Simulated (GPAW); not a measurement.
## Bands by layer and vacuum level of monolayer H-TaSe2

Aim: the bands that angle-resolved photoemission would see on monolayer H-TaSe2, and the vacuum level. The plain 1×1 cell leaves out the charge-density wave that the real sheet forms. Spin–orbit coupling is left out of the bands unless a step names it.

What experiments report for this system:
- Band energy, first non-dispersive CDW state, below Fermi level: 0.3 eV (ARPES; MBE monolayer on bilayer graphene; Weak non-dispersive feature seen near graphene K point, overlapping graphene pi bands; charge-density-wave phase on a substrate.). “Controlling structure and interfacial interaction of monolayer TaSe2 on bilayer graphene”, 2024, arxiv:2407.19207.
- Band energy, lower non-dispersive band, below Fermi level: 0.9 eV (ARPES; MBE-grown monolayer on bilayer graphene; 10 K; Weak non-dispersive state, seen in the graphene K-point spectrum and overlapping graphene pi bands; charge density wave phase). “Controlling structure and interfacial interaction of monolayer TaSe2 on bilayer graphene”, 2024, pmc:11018566.

Program: GPAW 26.7.0. Level of theory: DFT, LDA, PAW datasets of GPAW, plane waves, scalar-relativistic. Results are calculated unless marked as measured.

This is a report of a sequence of runs, with most program output left out.

## 1. Set-up

Symmetry: P-6m2, No. 187, hexagonal system. The conventional cell has a = 3.474 Å, b = 3.474 Å, c = 26.901 Å, α = 90.00°, β = 90.00°, γ = 120.00°. Nearest to Ta lie 6 Se at 2.61 Å. Nearest to Se lie 3 Ta at 2.61 Å. Se has 3 Ta at 2.61 Å nearest. Nearest to Se lie 3 Ta at 2.61 Å. Farther neighbours and most contacts between anions are not listed.

As a file:

```cif
data_structure
_symmetry_space_group_name_H-M 'P-6m2'
_symmetry_Int_Tables_number 187
_cell_length_a 3.4743
_cell_length_b 3.4743
_cell_length_c 26.9010
_cell_angle_alpha 90.000
_cell_angle_beta 90.000
_cell_angle_gamma 120.000
_cell_volume 281.21
loop_
_atom_site_label
_atom_site_type_symbol
_atom_site_symmetry_multiplicity
_atom_site_Wyckoff_symbol
_atom_site_fract_x
_atom_site_fract_y
_atom_site_fract_z
_atom_site_occupancy
Ta1 Ta 1 f 0.66667 0.33333 0.50000 1
Ta2 Ta 1 c 0.33333 0.66667 0.00000 1
Ta3 Ta 2 i 0.66667 0.33333 0.75124 1
Se1 Se 2 i 0.66667 0.33333 0.06181 1
Se2 Se 2 g 0.00000 0.00000 0.81316 1
Se3 Se 2 h 0.33333 0.66667 0.56194 1
Se4 Se 2 g 0.00000 0.00000 0.68936 1
```

## 2. The crystal that the slab is cut from

The crystal itself, as given and without relaxation, is the reference for what the surface changes.

Input file run.py:

```python
import json
import numpy as np
from ase import Atoms
from ase.parallel import paropen
from gpaw import GPAW, PW, FermiDirac, Mixer, MixerDif, setup_paths

atoms = Atoms(['Ta', 'Ta', 'Ta', 'Ta', 'Se', 'Se', 'Se', 'Se', 'Se', 'Se', 'Se', 'Se'],
              cell=[[3.474277, 0.0, 0.0], [-1.737138, 3.008812, 0.0], [0.0, 0.0, 26.901008]],
              scaled_positions=[[0.666667, 0.333333, 0.5], [0.333333, 0.666667, 0.0], [0.666667, 0.333333, 0.751239], [0.666667, 0.333333, 0.248761], [0.666667, 0.333333, 0.061813], [0.0, 0.0, 0.813157], [0.666667, 0.333333, 0.938187], [0.0, 0.0, 0.186843], [0.333333, 0.666667, 0.561942], [0.333333, 0.666667, 0.438058], [0.0, 0.0, 0.689361], [0.0, 0.0, 0.310639]],
              pbc=(True, True, True))
params = dict(mode=PW(420),
              xc='LDA',
              kpts={'size': (12, 12, 2), 'gamma': True},
              occupations=FermiDirac(0.05),
              nbands=-15,
              maxiter=200,
              txt='gs.txt')
atoms.calc = calc = GPAW(**params)
atoms.get_potential_energy()
ef = calc.get_fermi_level()
nk, ns = len(calc.get_ibz_k_points()), calc.get_number_of_spins()
out = dict(free=atoms.get_potential_energy(force_consistent=True), ef=ef, nel=calc.get_number_of_electrons(), cell=atoms.cell[:], frac=atoms.get_scaled_positions(wrap=False),
           eig=[[calc.get_eigenvalues(k, s) for k in range(nk)] for s in range(ns)], forces=atoms.get_forces(apply_constraint=False))
out['site_potential'] = calc.get_atomic_electrostatic_potentials()
dense = calc.fixed_density(kpts={'size': (18, 18, 2), 'gamma': True}, txt='dos.txt')
out['eig_dense'] = [[dense.get_eigenvalues(k, s) for k in range(len(dense.get_ibz_k_points()))] for s in range(ns)]
dos = dense.dos(shift_fermi_level=False)
e = ef + np.arange(-30, 12, 0.05)
out['e'], out['dos'] = e - ef, dos.raw_dos(e, width=0.1)
with paropen('out.json', 'w') as f:
    json.dump(out, f, default=lambda a: a.tolist())
```

Run with:

```bash
$ OMP_NUM_THREADS=1 mpirun -n 4 gpaw python run.py > run.log
```

Run time: 15 min. Hardware: 4 MPI ranks of Arm Neoverse V1, shared host.

The run was cut off at its time limit.

## 3. Relaxation

System of this step: TaSe2. The cell holds 3 atoms: 2 Se and 1 Ta. Cell: a = 3.474 Å, b = 3.474 Å, c = 18.330 Å, α = 90.0°, β = 90.0°, γ = 120.0°. It derives from TaSe2. How the cell was made: sheets cut from a layered crystal; 1 sheet. Regions: L1, 1 atom (1 Se); L2, 1 atom (1 Ta); L3, 1 atom (1 Se). Vacuum lies along c.

The cut or typed positions aren't at rest, and spectra shift with geometry, so the relaxation comes first.

Input file run.py:

```python
import json
import numpy as np
from ase import Atoms
from ase.parallel import paropen
from gpaw import GPAW, PW, FermiDirac, Mixer, MixerDif, setup_paths
from ase.constraints import FixAtoms
from ase.optimize import BFGS
from ase.filters import FrechetCellFilter

atoms = Atoms(['Se', 'Ta', 'Se'],
              cell=[[3.474277, 0.0, 0.0], [-1.737138, 3.008812, 0.0], [0.0, 0.0, 18.33022]],
              scaled_positions=[[0.0, 0.0, 0.59084], [0.666667, 0.333333, 0.50003], [0.0, 0.0, 0.40916]],
              pbc=(True, True, True),
              magmoms=[0.0, -0.6, 0.0])
params = dict(mode=PW(420),
              xc='LDA',
              kpts={'size': (12, 12, 1), 'gamma': True},
              occupations=FermiDirac(0.05),
              nbands=-8,
              maxiter=200,
              txt='gs.txt',
              mixer=MixerDif(0.05, 8, 80))
atoms.calc = calc = GPAW(**params)
opt = BFGS(FrechetCellFilter(atoms, mask=[1, 1, 0, 0, 0, 1]), trajectory='relax.traj', logfile='relax.log')
done = opt.run(fmax=0.03, steps=45)
atoms.get_potential_energy()
ef = calc.get_fermi_level()
nk, ns = len(calc.get_ibz_k_points()), calc.get_number_of_spins()
out = dict(free=atoms.get_potential_energy(force_consistent=True), ef=ef, nel=calc.get_number_of_electrons(), cell=atoms.cell[:], frac=atoms.get_scaled_positions(wrap=False),
           eig=[[calc.get_eigenvalues(k, s) for k in range(nk)] for s in range(ns)], forces=atoms.get_forces(apply_constraint=False), moments=atoms.get_magnetic_moments(), done=bool(done))
out['v'] = calc.get_electrostatic_potential().mean(axis=(0, 1))
with paropen('out.json', 'w') as f:
    json.dump(out, f, default=lambda a: a.tolist())
```

It took 7.1 min on 4 MPI ranks.

The steps of the relaxation:

```csv
step,energy less that of the first step (eV),largest force (eV/Å),volume (Å³)
1,0.0000,0.5277,191.61
2,-0.0263,0.3411,189.99
3,-0.0602,0.2558,184.63
4,-0.0619,0.1990,184.57
5,-0.0656,0.0244,183.09
6,-0.0655,0.0126,182.64
```

```csv
cell as run,before,after,change
a (Å),3.474,3.392,-2.4 %
b (Å),3.474,3.392,-2.4 %
```

The relaxed structure:

```cif
data_structure
_symmetry_space_group_name_H-M 'P 1'
_symmetry_Int_Tables_number 1
_cell_length_a 3.3919
_cell_length_b 3.3919
_cell_length_c 18.3302
_cell_angle_alpha 90.000
_cell_angle_beta 90.000
_cell_angle_gamma 120.000
_cell_volume 182.64
loop_
_atom_site_label
_atom_site_type_symbol
_atom_site_fract_x
_atom_site_fract_y
_atom_site_fract_z
_atom_site_occupancy
Se1 Se 0.00000 0.00000 0.59051 1
Ta2 Ta 0.66667 0.33333 0.50002 1
Se3 Se 0.00000 0.00000 0.40950 1
```

Numbers from this step:

```
free energy               : -21.61 eV
Fermi energy              : -1.113 eV
work function, upper face : 5.638 eV
work function, lower face : 5.638 eV
```

The relaxation ends with a reported largest force of 0.013 eV/Å.

(Continued in part 2 of 3.)

[Logs are printed without paths, hosts, clocks, repeated set-up lines and the standing remarks that a program may print on its own settings, such as how far it seeks lower states.]

[Hosts, paths, dates, database ids (printed as entryN), source tags and the programs' standing remarks are cut or masked in the printed files.]

[Maps of the electrostatic potential energy from the unnamed code leave out the sawtooth potential of an applied field or a dipole correction, so their vacuum need not be flat; work functions include it.]
